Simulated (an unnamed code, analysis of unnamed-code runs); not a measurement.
# vanadium_Li (+1) in a 64-atom cell of LiCl (Fm-3m), part 2 of 2

Aim: the structure, spin and electronic states of vanadium_Li in LiCl (Fm-3m) with charge +1. The model is a cell of 64 host atoms with 1 Li taken out and 1 V put in.

unnamed code; plane-wave PAW DFT, PBE; relaxation and single points of a defect supercell at fixed charge in a uniform background.

So far: The starting structure; Relaxation, PBE.

## Step 3: Single point

Level of this step: plane-wave PAW DFT, PBE; single point of a charged defect supercell on the structure relaxed with PBE (unnamed code).

This run also reports how far each state near the gap is spread, and the spin density at the nuclei.

qp1_M3.point/input.yaml reads:

```yaml
crystal:
  checkpoint: "../qp1_M3.relax_smeared.run"
  host: checkpoint
total_charge: 1
basis:
  ecutwfc: 420
  xc_grid: 2
hamiltonian:
  xc: pbe
kpoints:
  mp_grid: { grid: [1, 1, 1] }
magnetization:
  spin_polarized: true
  initial_magnetization: 3
  spin_locking: { lock_magnetization: hard }
scf:
  occupations: { method: fermi_dirac, width: 0.01 }
  max_iter: 80
output:
  forces: true
  eigenvalues: true
  charged_corrections:
    epsilon: 2.95
    static_epsilon: 15.37
    defect_position: [0.5, 0.5, 0.5]
  eigenstates: { localisation: true }
  populations: true
  efg: {}
  band_densities: [{ bands: [v1, v1] }, { bands: [c1, c1] }]
  write_density: true
  write_potential: true
  volumetric_format: npy
  elf: true
checkpoint:
  read: "../qp1_M3.relax_smeared.run"
  write: "../qp1_M3.point.run"
  compress: false
  write_wavefunctions: false
  write_every: 100000
```

Started as:

```sh
dft run input.yaml --threads 4 --pin off --max-ram 7536MiB --backend cpu --events-out ev --progress --plain --runs-dir out
```

Numbers of over 12 decimals in the logs are rounded to 6 here.

The log of the run:

```text
[...]
crystal.checkpoint: the structure is that of <dir>, a `relax` run, at its step 4: its result, under pbe at a charge of 1 e; 64 atoms read, 1 with a starting moment; crystal.structure_sha256 for this input is
[...]
Crystal: 64 atoms, lattice volume = 1091.453 Å³
Basis set: ecut = 420 eV, 21367 PW (Γ), exchange–correlation on 144×144×144 points (8 copies of the dense FFT grid, shifted against one another)
Bands: 230, of which v1, the nominal top of the filled ones, is band 165 counted from 1 (164 counted from 0)
Symmetry: 1 space group operations
[...]
k-points: 1
[...]
Stability of the state it starts from, as read at its close in the collinear treatment: not read negative (Ritz values of 1 − χ₀K, real part plus size of imaginary part, from 0.95 to 1.1, by its mixing steps under no symmetry); [...]
Starting moments: Σ|m| = 3 μB on 1 of 64 sites; this step starts from the density that it was given
[...]
SCF iter   1: F=—  HF=-43920.451320 eV  |F-HF|=—  |Δ(HF+E_count)|=         —  Δρ=1.02e-7 (↑9.79e-8 ↓1.02e-7)  dr2=6.13e-10  dr2_m=1.58e-11  M=3.000 μB ∫|m|=3.240 μB  β_m=0.30  ethr=1.00e-12  ⟨swp⟩=4.0  Hψ=1102  notcnv=0
[...]
SCF iter   2: F=-43920.451320 eV  HF=-43920.451320 eV  |F-HF|=1.09e-10  |Δ(HF+E_count)|=  2.91e-11  Δρ=8.68e-8 (↑8.68e-8 ↓6.64e-8)  dr2=2.04e-10  dr2_m=1.81e-11  M=3.000 μB ∫|m|=3.240 μB  ethr=1.00e-12  ⟨swp⟩=5.0  Hψ=1556  notcnv=0
SCF 1 converged in 2 iterations: F = -43920.451320 eV  dr2 = 2.04e-10
[...]
SCF converged after 2 iterations
[...]
Magnetization: 3.0000 μB (166.0000 up, 163.0000 down)
Absolute magnetization: 3.2350 μB (∫|ρ↑−ρ↓|, with the PAW one-centre terms)
[...]
Per-site moments (μB) at R_I (Å): [(-4.72331453020366e-6, 1.066194), (4.741706960705274e-6, 1.055023), (4.7764330112974205e-6, 1.054934), [... 61 left out ...]
Free energy (F): -43920.451320 eV
[...]
Internal energy: -43920.451320 eV  (E = F + TS)
E sigma→0 (E₀):  -43920.451320 eV
Fermi energy:    5.468198 (↑ 5.468198, ↓ 4.480122) eV
[...]
--- Forces (eV/Å), atoms counted from 1 ---
  atom   1  Li    -0.00009802    -0.00050236    -0.00079397
  atom   2  Li     0.00046117    -0.00004634     0.00034961
  [... 28 atoms left out ...]
  atom  31  Cl    -0.00121395     0.00014952    -0.00021896
  [... 14 atoms left out ...]
  atom  46  Cl    -0.00019358    -0.00129276    -0.00003566
  [... 3 atoms left out ...]
  atom  50  Li    -0.00011149    -0.00029035    -0.00020256
  atom  51  Li     0.00033248    -0.00046259     0.00015461
  [... 1 atom left out ...]
  atom  53  Cl     0.00049149     0.00000962    -0.00153237
  [... 3 atoms left out ...]
  atom  57  V      0.00009772    -0.00019552     0.00018889
  [... 2 atoms left out ...]
  atom  60  Li    -0.00030226    -0.00019260    -0.00033187
  atom  61  Cl    -0.00026147     0.00005131     0.00119675
  atom  62  Cl    -0.00023995     0.00150511    -0.00007361
  atom  63  Cl     0.00120680     0.00005751    -0.00009082
  [... 1 atom left out ...]
  max |Σ_I F_I| component: 8.89e-5 eV/Å
--- PAW observables at the nuclei: V_zz in 10²¹ V/m², potentials from the cell's mean, atoms counted from 1 ---
  [... 60 lines on atoms farther from the defect left out ...]
  atom  31  Cl V_zz =    +5.658799   η = 0.0004   by run symmetry: allowed
            electrostatic potential = -1772.760725 V   contact ρ = 24093.359340 e/Å³   contact ρ_s (e/Å³): all electrons -0.063513, valence -0.060511
  [... 28 lines on atoms farther from the defect left out ...]
  atom  46  Cl V_zz =    +5.661289   η = 0.0020   by run symmetry: allowed
[...]
atom  50  Li V_zz =    -0.020615   η = 0.1790   by run symmetry: allowed
[...]
atom  51  Li V_zz =    -0.020612   η = 0.1759   by run symmetry: allowed
[...]
atom  53  Cl V_zz =    +5.661594   η = 0.0012   by run symmetry: allowed
[...]
atom  57  V  V_zz =    +0.000781   η = 0.2822   by run symmetry: allowed
[...]
atom  60  Li V_zz =    -0.020635   η = 0.1799   by run symmetry: allowed
[...]
atom  61  Cl V_zz =    +5.661930   η = 0.0011   by run symmetry: allowed
[...]
atom  62  Cl V_zz =    +5.661890   η = 0.0016   by run symmetry: allowed
[...]
atom  63  Cl V_zz =    +5.664777   η = 0.0007   by run symmetry: allowed
[...]
--- Charged-cell corrections in eV (Makov–Payne, q = +1.000 e, ε = 2.950 of the electrons, 15.370 with the ions) ---
[...]
E_corr1          = +0.672568  (monopole, q²α_M/2εL)
  F Makov-Payne    = n/a  (the rows are of the electrons' constant alone; dft place-levels tells what screens the charge)
[...]
--- Band table (eV) ---
[...]
--- Löwdin populations: 64 sites ---
  site symbol       q [e]    m [muB]
     0     Li      2.3214     0.0000
     1     Li      2.3234     0.0000
  [... 28 atoms left out ...]
    30     Cl      7.5169    -0.0012
  [... 14 atoms left out ...]
    45     Cl      7.5169    -0.0012
  [... 3 atoms left out ...]
    49     Li      2.3258     0.0009
    50     Li      2.3258     0.0009
  [... 1 atom left out ...]
    52     Cl      7.5169    -0.0012
  [... 3 atoms left out ...]
    56      V     12.1566     2.9466
  [... 2 atoms left out ...]
    59     Li      2.3258     0.0009
    60     Cl      7.5170    -0.0012
    61     Cl      7.5169    -0.0012
    62     Cl      7.5170    -0.0012
  [... 1 atom left out ...]
  spilling = 0.005406 (of n_electrons = 329.000000)
--- Band densities, each state counted as filled ---
  window                                       electrons  max residual (eV)  cut levels
  bands: [v1, v1]                    1.000000 + 1.000000             7.8e-6           2
  bands: [c1, c1]                    1.000000 + 1.000000             7.8e-6           2
```

The job ended after 15 s (4 threads of Arm Neoverse V2, shared host; peak memory 1.6 GiB; 55 s of CPU time).

From eigenstates.tsv, first k-point; energies on the run's zero. The participation number counts the atoms that a state is spread over, of 64; bands count from 0.

| spin | band | energy (eV) | occupation | participation | largest share on | share |
| --- | --- | --- | --- | --- | --- | --- |
| down | 157 | 1.595 | 1.00 | 18.6 | Cl8 | 0.08 |
| down | 158 | 1.595 | 1.00 | 18.4 | Cl32 | 0.08 |
| down | 159 | 1.595 | 1.00 | 18.5 | Cl16 | 0.08 |
| down | 160 | 1.795 | 1.00 | 35.2 | Cl39 | 0.04 |
| down | 161 | 1.795 | 1.00 | 34.9 | Cl6 | 0.04 |
| down | 162 | 1.795 | 1.00 | 35.0 | Cl7 | 0.04 |
| down | 163 | 7.165 | 0.00 | 1.6 | V57 | 0.79 |
| down | 164 | 7.165 | 0.00 | 1.6 | V57 | 0.79 |
| down | 165 | 7.165 | 0.00 | 1.6 | V57 | 0.79 |
| down | 166 | 7.495 | 0.00 | 1.7 | V57 | 0.76 |
| down | 167 | 7.495 | 0.00 | 1.7 | V57 | 0.76 |
| up | 160 | 1.794 | 1.00 | 35.1 | Cl39 | 0.04 |
| up | 161 | 1.794 | 1.00 | 34.9 | Cl6 | 0.04 |
| up | 162 | 1.794 | 1.00 | 35.0 | Cl7 | 0.04 |
| up | 163 | 4.533 | 1.00 | 1.4 | V57 | 0.85 |
| up | 164 | 4.533 | 1.00 | 1.4 | V57 | 0.85 |
| up | 165 | 4.533 | 1.00 | 1.4 | V57 | 0.85 |
| up | 166 | 6.399 | 0.00 | 1.7 | V57 | 0.76 |
| up | 167 | 6.399 | 0.00 | 1.7 | V57 | 0.76 |
| up | 168 | 8.012 | 0.00 | 60.6 | V57 | 0.03 |
| up | 169 | 8.531 | 0.00 | 59.2 | Li41 | 0.03 |
| up | 170 | 8.531 | 0.00 | 55.5 | Li25 | 0.03 |

Under PBE at the zone centre alone, the highest filled state is spin up, spread over 1 of 64 atoms, and the lowest empty one, 1.87 eV above it, is spin up, spread over 2 of 64 atoms.

Valence electrons by atom (Löwdin), nearest atoms first, with the excess over far atoms of the same element, which can also hold differences between inequivalent host sites (the log counts sites from 0):

| atom | distance from the centre (Å) | electrons | excess |
| --- | --- | --- | --- |
| V57 | 0.00 | 12.157 | - |
| Cl63 | 2.49 | 7.517 | -0.096 |
| Cl53 | 2.49 | 7.517 | -0.096 |
| Cl62 | 2.49 | 7.517 | -0.096 |
| Cl46 | 2.49 | 7.517 | -0.096 |
| Cl61 | 2.49 | 7.517 | -0.096 |
| Cl31 | 2.49 | 7.517 | -0.096 |
| Li51 | 3.72 | 2.326 | 0.003 |

The largest moments in the atoms' spheres: V57 2.43, Cl62 0.00, Cl53 0.00, Cl63 0.00, Cl61 0.00, Cl46 0.00 μB.

Contact couplings A = (2/3) μ0 ge μB gN μN ρs / (2S h), for each element's most abundant magnetic isotope:

| atom | isotope | distance from the centre (Å) | contact spin density (e/Å³) | A (MHz) |
| --- | --- | --- | --- | --- |
| V57 | 51V | 0.00 | -2.27 | -131.7 |
| Cl46 | 35Cl | 2.49 | -0.0636 | -1.4 |
| Cl53 | 35Cl | 2.49 | -0.0636 | -1.4 |
| Cl62 | 35Cl | 2.49 | -0.0636 | -1.4 |
| Cl63 | 35Cl | 2.49 | -0.0636 | -1.4 |
| Cl31 | 35Cl | 2.49 | -0.0635 | -1.4 |
| Cl61 | 35Cl | 2.49 | -0.0636 | -1.4 |
| Li25 | 7Li | 5.14 | -0.00279 | -0.2 |
| Li41 | 7Li | 5.15 | -0.00279 | -0.2 |
| Li49 | 7Li | 5.15 | -0.00279 | -0.2 |

Spin density in the ac plane at fractional y = 0.500, through the centre, with atoms of Li and Cl and V within 0.45 Å of it.

Ten even steps from '0' (0.0 e/Å³) to '9' (2.7 e/Å³), each cell a mean:
```
00000000000000000000000000000
00000000000000000000000000000
00000000000000000000000000000
00000000000000000000000000000
00000000000000000000000000000
00000000000000000000000000000
00000000000000000000000000000
00000000000000000000000000000
00000000000000000000000000000
00000000000000000000000000000
00000000000002221000000000000
00000000000003971000000000000
00000000000003651000000000000
00000000000000000000000000000
00000000000000000000000000000
00000000000000000000000000000
00000000000000000000000000000
00000000000000000000000000000
00000000000000000000000000000
00000000000000000000000000000
00000000000000000000000000000
00000000000000000000000000000
00000000000000000000000000000
00000000000000000000000000000
```
Columns run along a (10.3 Å), rows up along c (10.3 Å). Atoms in or near the plane, at fractional coordinates: Li at (0.00, 0.00), Li at (0.24, 0.24), Cl at (0.00, 0.25), Cl at (0.25, 0.00), Li at (0.00, 0.50), Li at (0.24, 0.76), Cl at (0.00, 0.75), Cl at (0.26, 0.50), Li at (0.50, 0.00), Li at (0.76, 0.24), Cl at (0.50, 0.26), Cl at (0.75, 0.00), V at (0.50, 0.50), Li at (0.76, 0.76) and more.

ELF of down spins in the ac plane at fractional y = 0.500, through the centre, with atoms of Li and Cl and V within 0.45 Å of it. It is the smooth field of the valence electrons, not physical close to the nuclei.

Ten even steps from '_' (0.15 × 1e-1) to '@' (9.84 × 1e-1), each cell a mean:
```
%%==__--##%%##++##%%%%==__==@@##....##%%%%****%%%%**....##
______..++%%%%%%%%%%**::____________==##%%%%%%%%##--______
==--..__..++######++::__..::----..____--**####**--____::==
%%%%**::____......____::++##%%%%**--____........__..==##%%
%%%%%%**..__--++::__..**%%%%%%%%%%##==____==++..__==##%%%%
--##%%##::..@@@@##__--##%%##==**%%%%**__--@@@@**__++%%%%++
++##%%##::__**%%==__--##%%##==**%%%%**__..**%%--__++%%%%**
%%%%%%++..__________..++##%%%%%%%%##--____________--**%%%%
####==..__..==++==::__..==**##**++--__..--++==--____--**##
::..____::**%%%%%%##==..__..::..____::++##%%%%##==..__....
==..__..**%%%%%%%%%%##::..++####--__++%%%%%%%%%%##==____--
@@**__::##%%##--++%%%%----%%##%%**..**%%##--++%%%%**__::@@
%%==__::##%%%%****%%%%::::##%%%%++..++%%%%****%%%%++__..##
______..==##%%%%%%%%**..__::++==..__--##%%%%%%%%**::______
++==::__..==**####++::__..------::....--**####**::__..--++
%%%%**--____......____--**%%%%%%##++..__..::....__..++##%%
##%%%%**::__..--..__::**%%%%####%%##==____::--____==##%%%%
--##%%##::..%%@@##__--##%%##--++%%%%**__::@@@@++__++%%%%++
**%%%%##::..##@@**__::##%%%%**##%%%%++__::%%@@==__++%%%%##
%%%%##++..____..______==##%%%%%%%%**::____....____::**%%%%
##**==..__::--====::____--++****==..__..--====--..__::++##
....____--**%%%%%%##==..____..______::**%%%%%%##++..____..
==..__::##%%%%%%%%%%##--__..==--__..**%%%%%%%%%%%%++..__--
@@**__==%%%%**--**%%%%++__**@@@@::..##%%##====%%%%**..::@@
```
Columns run along a (10.3 Å), rows up along c (10.3 Å). Atoms in or near the plane, at fractional coordinates: Li at (0.00, 0.00), Li at (0.24, 0.24), Cl at (0.00, 0.25), Cl at (0.25, 0.00), Li at (0.00, 0.50), Li at (0.24, 0.76), Cl at (0.00, 0.75), Cl at (0.26, 0.50), Li at (0.50, 0.00), Li at (0.76, 0.24), Cl at (0.50, 0.26), Cl at (0.75, 0.00), V at (0.50, 0.50), Li at (0.76, 0.76) and more.

Valence density in the ac plane at fractional y = 0.500, through the centre, with atoms of Li and Cl and V within 0.45 Å of it. It is the smooth field of the valence electrons, not physical close to the nuclei.

Ten steps, logarithmic in the rise over the least value, from '0' (0 e/Å³) to '9' (14 e/Å³), each cell a mean:
```
74002454542104762013545531016
10001344431000100002444320000
10000122210000000000122100001
32100000000012322000000000123
54310045300134554200145201245
35420278600245345310378501354
45420156400245445310156301355
44210000000134554200000000234
22100001100012332100011000012
00000133321012321111233210000
41001355542136774223555420003
85002453453248996224534531027
74002454553247986224545531016
10001244432124553112444310000
11000112210012221001122100001
33200000000123443100000000123
55310023100135554210023101245
25420268500245245310378501354
45420167500245554310267401345
44210012000123443100012000134
21100011100001111000011000012
00000233321000000001233210000
41001355542001430013455421003
85012452453105873024533531027
```
Columns run along a (10.3 Å), rows up along c (10.3 Å). Atoms in or near the plane, at fractional coordinates: Li at (0.00, 0.00), Li at (0.24, 0.24), Cl at (0.00, 0.25), Cl at (0.25, 0.00), Li at (0.00, 0.50), Li at (0.24, 0.76), Cl at (0.00, 0.75), Cl at (0.26, 0.50), Li at (0.50, 0.00), Li at (0.76, 0.24), Cl at (0.50, 0.26), Cl at (0.75, 0.00), V at (0.50, 0.50), Li at (0.76, 0.76) and more.

From the caveats of place-levels on the PBE run of this state at the zone centre alone, each cut to its opening words:

- charge +1 (3 μB): its only k-point is the zone centre, where a defect's energies can be off by tenths of an eV or more
- charge +1 (3 μB): flagged: stability check not made

## Step 4: Results

```json
{
 "charge": "+1",
 "total moment": "3.00 μB, locked in the input",
 "energy gained in the first finished relaxation of this state as set up": "0.58 eV, from the randomly displaced start",
 "largest displacement from the ideal sites": "0.09 Å",
 "neighbours of V57": "Cl 2.49, Cl 2.49, Cl 2.49, Cl 2.49, Cl 2.49, Cl 2.49 Å",
 "move of V57 off its site": "0.00 Å",
 "highest filled state at the first k-point": "spin up, spread over 1 of 64 atoms",
 "lowest empty state at the first k-point": "1.87 eV above it, spin up, spread over 2 of 64 atoms",
 "largest moment in an atom's sphere": "2.43 μB on V57",
 "largest contact hyperfine coupling": "-132 MHz (51V, V57)"
}
```

**Reading.** At charge +1 the cell relaxes by 0.58 eV from its start (a figure that depends in part on that start) in its first finished relaxation; after the last one (PBE) atoms stand up to 0.09 Å from the ideal sites; at the first k-point the highest filled state is spread over 1 of 64 atoms and the lowest empty one lies 1.87 eV above it. place-levels (PBE) holds charge +1 at 3 μB (lowest) and 1 μB (0.81 eV over the lowest). The energy fell by 0.578 eV from the randomly displaced start; against the sites as typed, Li19 ends farthest off, by 0.09 Å, once the mean shift is taken out. Against a neutral run at the same places, place-levels reads the difference in charge as narrow (1.15 Å where it is widest against the cell, wide from 1.78 Å); the carrier so read can be that of either run. Keep in mind: sampling at the zone centre alone can move energies of charged and open-shell states by tenths of an eV or more in cells of this size; PBE makes the gap too small and tends to spread out bound carriers.

[Logs are printed without paths, hosts, clocks, repeated set-up lines and the standing remarks that a program may print on its own settings, such as how far it seeks lower states.]

[Hosts, paths, dates, database ids (printed as entryN), source tags and the programs' standing remarks are cut or masked in the printed files.]

[A defect's name tells the site on which it was built; relaxed atoms can leave that site.]

[For some hosts the program warned that the k-mesh of the response run may be too coarse for force constants and the static dielectric constant; such warnings are not shown here.]
